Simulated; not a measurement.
## Ir (Fm-3m, 1 atom in the cell): phonon inputs changed

Which inputs matter for the phonons of Ir (Fm-3m, 1 atom in the cell), and which break the run?

Calculated with an electronic-structure code; DFT PBEsol, scalar-relativistic, plane waves, PAW; PAW set soft_1.

The database entry behind the starting cell differs from later determinations by our own check (0.1 to 0.3 % short, probably kX units), so it need not match the best structure at ambient conditions.

### 1. Starting point

The structure is cubic, space group Fm-3m (No. 225). Conventional cell: a = 3.830 Å, b = 3.830 Å, c = 3.830 Å, α = 90.00°, β = 90.00°, γ = 90.00°. Ir has 12 Ir at 2.71 Å nearest.

### 2. Phonons on a q mesh

The cell comes from relaxations at this level that are not shown. Stability and thermal properties need the whole zone. Linear response on a 4×4×4 q mesh gives force constants as far as a supercell of that size would.

File input.yaml:

```yaml
crystal:
  lattice:
    - [0.0, 1.9147623234, 1.9147623234]
    - [1.9147623234, 0.0, 1.9147623234]
    - [1.9147623234, 1.9147623234, 0.0]
  atoms:
    - { symbol: Ir, position: [0.0, 0.0, 0.0] }
kpoints:
  mp_grid: { grid: [20, 20, 20] }
hamiltonian:
  xc: pbesol
  pseudopotentials: { kind: paw, paw: { folder: soft_1 }, xc_functional: pbe }
scf:
  occupations: { method: methfessel_paxton, width: 0.2 }
output:
  eigenvalues: true
phonons:
  method: dfpt
  qmesh: [4, 4, 4]
  temperatures: { t_max: 1000, t_step: 50 }
  qpath:
    path:
      - [[0.0, 0.0, 0.0], [0.5, 0.0, 0.5], [0.625, 0.25, 0.625]]
      - [[0.375, 0.375, 0.75], [0.0, 0.0, 0.0], [0.5, 0.5, 0.5], [0.5, 0.25, 0.75], [0.5, 0.0, 0.5]]
    npoints: 10
```

On the command line:

```console
dft run input.yaml --threads 4 --pin off --max-ram 10240MiB --backend cpu --events-out ev --progress --plain --runs-dir out
```

Numbers of over 12 decimals in the logs are rounded to 6 here.

Output:

```text
Engine: dft, aarch64-unknown-linux-gnu
Pseudopotentials: kind: paw
Pseudopotential: Ir, paw, valence charge 17, recommended cutoff 420 eV (normal), soft_1/Ir.paw
Functional definition: PBEsol
  exchange = pbesol_x
  correlation = pbesol_c
Crystal: 1 atoms, lattice volume = 14.040 Å³
Basis set: ecut = 420 eV, 283 PW (Γ), exchange–correlation on 40×40×40 points (8 copies of the dense FFT grid, shifted against one another)
Bands: 13, of which v1, the nominal top of the filled ones, is band 9 counted from 1 (8 counted from 0)
Symmetry: 48 space group operations
k-points: 256 of 8000
Non-local potential: Ir, projectors of the file, l = 0: 3, l = 1: 2, l = 2: 2, l = 3: 1
PAW form: soft (Blöchl's): semilocal exchange-correlation on the pseudo side does not see the compensation charge
PAW frozen core: Ir, regenerated for the run's functional, and the local potential with it (the file was generated under x = pbe(κ = 0.804, μ = 0.219515), c = pbe(β = 0.066725))
PAW one-centre angular grid: Ir, 590 points (default); XC on 64 Gauss nodes
Initial density: superposition of atomic densities (chi_scale 0.1, normalization cell)
Initial wavefunctions: pseudopotential atomic-orbital guess
Functional: x = pbesol(κ = 0.804, μ = 0.123457), c = pbesol(β = 0.046)
SCF iter   1: F=—  HF=-11800.555928 eV  |F-HF|=—  |Δ(HF+E_count)|=         —  Δρ=5.28e-2  dr2=2.94e-1  ethr=3.10e-3  ⟨swp⟩=5.0  Hψ=16406  notcnv=0
preconditioner: auto → none  [metal: Δε(μ)=0.018 eV  Ē_g=14.253 eV  σ=0.200 eV  W_gap=0.08  n_scr=0 (ndim 8)  ℏωp=29.7 eV  f_vac=0.000  D(μ)=0.53/eV (n_scr^D=0)]
SCF iter   2: F=—  HF=-11800.451781 eV  |F-HF|=—  |Δ(HF+E_count)|=   1.04e-1  S|Δr|=    0.00e0  Δρ=1.64e-2  dr2=8.23e-3  ethr=1.73e-3  ⟨swp⟩=2.6  Hψ=7337  notcnv=0  defer=46
SCF iter   3: F=—  HF=-11800.448970 eV  |F-HF|=—  |Δ(HF+E_count)|=   2.81e-3  S|Δr|=    0.00e0  Δρ=7.49e-3  dr2=1.79e-3  ethr=4.84e-5  ⟨swp⟩=1.2  Hψ=3670  notcnv=0  defer=46
SCF iter   4: F=—  HF=-11800.448288 eV  |F-HF|=—  |Δ(HF+E_count)|=   6.82e-4  S|Δr|=    0.00e0  Δρ=2.05e-4  dr2=1.91e-6  ethr=1.05e-5  ⟨swp⟩=1.0  Hψ=3282  notcnv=0  defer=46
SCF iter   5: F=—  HF=-11800.448284 eV  |F-HF|=—  |Δ(HF+E_count)|=   4.27e-6  S|Δr|=    0.00e0  Δρ=3.77e-5  dr2=1.05e-7  ethr=1.12e-8  ⟨swp⟩=2.0  Hψ=5472  notcnv=0  defer=46
SCF iter   6: F=—  HF=-11800.448284 eV  |F-HF|=—  |Δ(HF+E_count)|=   3.59e-8  S|Δr|=    0.00e0  Δρ=1.88e-6  dr2=2.41e-10  ethr=6.17e-10  ⟨swp⟩=2.1  Hψ=5383  notcnv=0  defer=46
SCF iter   7: F=-11800.448284 eV  HF=-11800.448284 eV  |F-HF|=3.64e-12  |Δ(HF+E_count)|=  4.73e-11  S|Δr|=    0.00e0  Δρ=2.14e-7  dr2=3.83e-12  ethr=1.00e-12  ⟨swp⟩=5.9  Hψ=13755  notcnv=0
SCF 1 converged in 7 iterations: F = -11800.448284 eV  dr2 = 3.83e-12
  greatest PAW one-centre occupation: 1.000 electrons in one spin orbital (limit 2), on the Ir atom at site 0 (counted from 0), in its partial waves of l = 0
NSCF: frozen V_eff on 256 k-points
NSCF: frozen V_eff on 641 k-points
DFPT response loops at q = (0, 0, 0) (fractional): preconditioner auto → Kerker (q_TF=auto, 2.817 Å⁻¹) (partly filled bands, converged f_vac=0.000); β = 1.00, the filter's whole step (`scf.mixing.beta` (0.50) is not read by the response loops under this deck's `scf.mixing.preconditioner`; to damp them name `kerker` or `kerker_dos`, under which they read `scf.mixing.beta`, and type it under 1.00, their step now; both keys bind the ground state too); Broyden in place of MSR1
NSCF: frozen V_eff on 8400 k-points
DFPT response loops at q = (0, 0, 0.25) (fractional): mixed as the last ones told, above
NSCF: frozen V_eff on 4224 k-points
DFPT response loops at q = (0, 0, -0.5) (fractional): mixed as the last ones told, above
NSCF: frozen V_eff on 4420 k-points
DFPT response loops at q = (0, 0.25, 0.25) (fractional): mixed as the last ones told, above
NSCF: frozen V_eff on 16000 k-points
DFPT response loops at q = (0, 0.25, -0.5) (fractional): mixed as the last ones told, above
NSCF: frozen V_eff on 8400 k-points
DFPT response loops at q = (0, 0.25, -0.25) (fractional): mixed as the last ones told, above
NSCF: frozen V_eff on 2332 k-points
DFPT response loops at q = (0, -0.5, -0.5) (fractional): mixed as the last ones told, above
NSCF: frozen V_eff on 4420 k-points
DFPT response loops at q = (0.25, -0.5, -0.25) (fractional): mixed as the last ones told, above
SCF converged after 7 iterations
Stability not checked: this state was not tested for a lower state beside it, because cold or Methfessel-Paxton smearing, or corrected tetrahedra, fill the levels in a way that the test cannot read (fill_not_monotonic; see scf.lower_state_search)
Free energy (F): -11800.448284 eV
Harris-Foulkes:  -11800.448284 eV  (|F-HF|=3.64e-12)
Internal energy: -11800.451159 eV  (E = F + TS)
E sigma→0 (E₀):  -11800.449003 eV
Entropy (-TS):   0.002875 eV (2.875 meV/atom)
Fermi energy:    25.824442 eV
--- Per-component energies (eV) ---
  E_band       = -82.486420
  E_kinetic    = 540.423681
  E_local      = -1091.092420  (includes V_loc(G=0)·N_el)
  E_nonlocal   = 193.024923
  E_hartree    = 407.395159
  E_xc         = -229.371131
  E_vxc        = -256.826136  (∫ρ·V_xc dr)
  E_paw        = -9129.940341  (= ΣΔE_a)
  E_vpaw       = -282.807072  (= ΣTr[D̂ρ^β])
  E_aug_tail   = 0.000360  (compensation charges beyond the density's cutoff)
  E_ewald      = -2491.156738
  E_core_change = 0.265348  (= ΣΔE_core)
  E_smearing   = 0.002875  (= −TS)
  E_closure    = 0.000000  (closes the sum)
  Σ components = -11800.448284   (vs F -11800.448284, Δ=0.00e0)
--- Band table (eV; the first three rows and the last of 256) ---
  k-point 0: bands = [... 5 lower, 21.9233, 21.9233, 21.9233, 24.6731, 24.6731, 39.4289, 44.9646, 44.9646]
  k-point 1: bands = [... 5 lower, 21.8612, 21.9727, 21.9727, 24.6398, 24.6398, 39.6266, 44.4221, 45.1535]
  k-point 2: bands = [... 5 lower, 21.6970, 22.1062, 22.1062, 24.5612, 24.5612, 40.1806, 43.2632, 45.7077]
  k-point 255: bands = [... 5 lower, 20.9185, 20.9185, 24.0322, 27.3934, 34.0370, 34.9238, 34.9238, 39.2325]
--- Phonons (Γ-DFPT): 1 representative perturbation + reference (Σ response iterations 3) ---
  ASR residual: 1.502e-4 → 0.000e0 eV/Å²; symmetrization residual: 7.124e-12 eV/Å²
  ASR residual per site (eV/Å²): 1.50e-4
  Γ frequencies (cm⁻¹): 0.00 0.00 0.00
--- Phonons (arbitrary-q DFPT): 8 irreducible q on the 4×4×4 mesh ---
  q = [0.0000, 0.0000, 0.0000] (star 1, of the zone-centre solve; hermiticity 1.33e-9, symmetrization 4.74e-8): 0.00 0.00 0.00
  q = [0.0000, 0.0000, 0.2500] (star 8, 1 solved perturbation on 4200 of 8000 k-point pairs; hermiticity 6.49e-14, symmetrization 4.47e-13): 88.48 88.48 170.15
  q = [0.0000, 0.0000, -0.5000] (star 4, 1 solved perturbation on 2112 of 8000 k-point pairs; hermiticity 5.66e-10, symmetrization 2.83e-10): 117.90 117.90 203.78
  q = [0.0000, 0.2500, 0.2500] (star 6, 2 solved perturbations in 3420 linear systems a pass and spin channel, the states on 2210 of 8000 k-point pairs; hermiticity 2.06e-14, symmetrization 3.32e-14): 117.08 117.08 184.67
  q = [0.0000, 0.2500, -0.5000] (star 24, 2 solved perturbations in 12200 linear systems a pass and spin channel, the states on 8000 of 8000 k-point pairs; hermiticity 7.67e-8, symmetrization 1.03e-8): 137.82 155.63 189.65
  q = [0.0000, 0.2500, -0.2500] (star 12, 2 solved perturbations in 6410 linear systems a pass and spin channel, the states on 4200 of 8000 k-point pairs; hermiticity 1.21e-14, symmetrization 1.41e-14): 129.51 143.53 190.65
  q = [0.0000, -0.5000, -0.5000] (star 3, 2 solved perturbations in 1807 linear systems a pass and spin channel, the states on 1166 of 8000 k-point pairs; hermiticity 5.05e-14, symmetrization 6.75e-14): 148.29 148.29 197.90
  q = [0.2500, -0.5000, -0.2500] (star 6, 2 solved perturbations in 3326 linear systems a pass and spin channel, the states on 2210 of 8000 k-point pairs; hermiticity 1.83e-14, symmetrization 1.64e-13): 166.31 168.76 168.76
  sum rule: each row above includes the acoustic sum rule's correction from the zone centre's row sums; it moved no ω² by more than (0.46 cm⁻¹)²
  mesh force constants: q→R imaginary residual 0.00e0; ASR residual 1.502e-4 → 0.000e0 eV/Å²; symmetrization residual 2.487e-14 eV/Å²
  interpolated dispersion: 62 rows × 3 modes
  density of states and harmonic sums: on the 28×28×28 q-mesh, interpolated from the force constants of a 4×4×4 supercell (no non-analytic term)
  largest difference from the sums on the solved wave vectors: F 1.07e-2 eV, S 1.48e-5 and C_V 4.03e-6 eV/K
  zero-point energy: 0.027940 eV/cell   skipped modes (ω ≤ 0): 3   left out of the sums: 4.56e-5 of the cell's modes: C_V's classical limit lies that fraction below 3 k_B per atom; for a crystal, a wire or a layer, F and S can be off by more, and a phonons.interpolated_qmesh denser along its periods is the remedy for the sampling
```

Elapsed: 2.1 min, on 4 threads of Arm Neoverse V2, shared host; peak memory 3.6 GiB.

Numbers from this step:

| Property | Result |
| --- | --- |
| volume per atom | 14.04 Å³ |
| gap on the k-mesh | 0 eV |
| sum-rule residual before enforcement | 1.50e-4 eV/Å² |
| lowest frequency on the path | 0 cm⁻¹ |
| highest frequency on the path or at a solved wavevector | 203.8 cm⁻¹ |
| mean frequency | 150.3 cm⁻¹ |
| Debye temperature (second moment) | 286 K |
| logarithmic mean frequency | 145.9 cm⁻¹ |
| lowest mode on the q mesh (acoustic modes at Γ apart) | 88.48 cm⁻¹ |
| zero-point energy per atom | 27.94 meV |
| heat capacity at 300 K | 23.84 J/(mol atoms K) |
| vibrational entropy at 300 K | 34.41 J/(mol atoms K) |

Frequencies (cm⁻¹) solved at each irreducible wavevector; negative means imaginary. Frequencies by wavevector, by row:

```csv
q in reciprocal lattice units,star,mode 1,mode 2,mode 3
0 0 0,1,0,0,0
0 0 0.25,8,88.5,88.5,170.2
0 0 -0.5,4,117.9,117.9,203.8
0 0.25 0.25,6,117.1,117.1,184.7
0 0.25 -0.5,24,137.8,155.6,189.7
0 0.25 -0.25,12,129.5,143.5,190.7
0 -0.5 -0.5,3,148.3,148.3,197.9
0.25 -0.5 -0.25,6,166.3,168.8,168.8
```

Symmetry leaves 8 wavevectors to solve. The lowest mode among them, the acoustic zeros apart, lies at q = (0, 0, 0.25) and is real, 88.5 cm⁻¹.

### 3. Test: three SCF iterations

The change under test: three SCF iterations. The ground state may not be reached. Against the base run the input also has no q mesh.

input.yaml, the sections that differ from step 2:

```yaml
scf:
  occupations: { method: methfessel_paxton, width: 0.2 }
  max_iter: 3
phonons:
  method: dfpt
# crystal, kpoints, hamiltonian, output: as in step 2
```

Output:

```text
Engine: dft, aarch64-unknown-linux-gnu
Pseudopotentials: kind: paw
Pseudopotential: Ir, paw, valence charge 17, recommended cutoff 420 eV (normal), soft_1/Ir.paw
Functional definition: PBEsol
  exchange = pbesol_x
  correlation = pbesol_c
Crystal: 1 atoms, lattice volume = 14.040 Å³
Basis set: ecut = 420 eV, 283 PW (Γ), exchange–correlation on 40×40×40 points (8 copies of the dense FFT grid, shifted against one another)
Bands: 13, of which v1, the nominal top of the filled ones, is band 9 counted from 1 (8 counted from 0)
Symmetry: 48 space group operations
k-points: 641 of 8000 (irreducible under 8 space group operations, time reversal used)
Non-local potential: Ir, projectors of the file, l = 0: 3, l = 1: 2, l = 2: 2, l = 3: 1
PAW form: soft (Blöchl's): semilocal exchange-correlation on the pseudo side does not see the compensation charge
PAW frozen core: Ir, regenerated for the run's functional, and the local potential with it (the file was generated under x = pbe(κ = 0.804, μ = 0.219515), c = pbe(β = 0.066725))
PAW one-centre angular grid: Ir, 590 points (default); XC on 64 Gauss nodes
Initial density: superposition of atomic densities (chi_scale 0.1, normalization cell)
Initial wavefunctions: pseudopotential atomic-orbital guess
Functional: x = pbesol(κ = 0.804, μ = 0.123457), c = pbesol(β = 0.046)
iter 1 solved again at ethr=1.73e-3 eV; its pass at ethr=3.10e-3 eV (dr2=2.95e-1 eV) is discarded
SCF iter   1: F=—  HF=-11800.555666 eV  |F-HF|=—  |Δ(HF+E_count)|=         —  Δρ=5.31e-2  dr2=2.99e-1  ethr=1.73e-3  ⟨swp⟩=2.9  Hψ=91076  notcnv=0
preconditioner: auto → none  [metal: Δε(μ)=0.018 eV  Ē_g=14.253 eV  σ=0.200 eV  W_gap=0.08  n_scr=0 (ndim 8)  ℏωp=29.7 eV  f_vac=0.000  D(μ)=0.53/eV (n_scr^D=0)]
SCF iter   2: F=—  HF=-11800.451831 eV  |F-HF|=—  |Δ(HF+E_count)|=   1.04e-1  S|Δr|=    0.00e0  Δρ=1.64e-2  dr2=8.37e-3  ethr=1.73e-3  ⟨swp⟩=3.4  Hψ=55537  notcnv=0
SCF iter   3: F=—  HF=-11800.448956 eV  |F-HF|=—  |Δ(HF+E_count)|=   2.88e-3  S|Δr|=    0.00e0  Δρ=7.53e-3  dr2=1.79e-3  ethr=4.92e-5  ⟨swp⟩=3.0  Hψ=51135  notcnv=0
Error: did not converge after 3 iterations: dr2 = 1.79e-3 (threshold 1.00e-11), under the density mixer `msr1`, which `scf.mixing.algorithm: auto` chose by the deck's other keys (type `scf.mixing.algorithm: msr1` to keep it); raise `scf.max_iter`, which need not help a stalled SCF, or adjust the mixing (`scf.mixing`) or, under a smearing, its width (`scf.occupations.width`, in either direction: another width is another result); this SCF holds its density and magnetisation to the symmetry operations that it keeps, and cannot end on a state that breaks one of them: if the state sought breaks one, re-run with `crystal.symmetry.detect: [rest of the remark cut]
```

The job ended after 1.8 s (4 threads; peak memory 0.35 GiB).

The run stopped without converging, so none of its numbers is a property of the system.

The fault put into the input: too few SCF iterations.

(Continued in part 2 of 2.)

[Logs are printed without paths, hosts, clocks, repeated set-up lines and the standing remarks that a program may print on its own settings, such as how far it seeks lower states.]

[Hosts, paths, dates, database ids (printed as entryN), source tags and the programs' standing remarks are cut or masked in the printed files.]
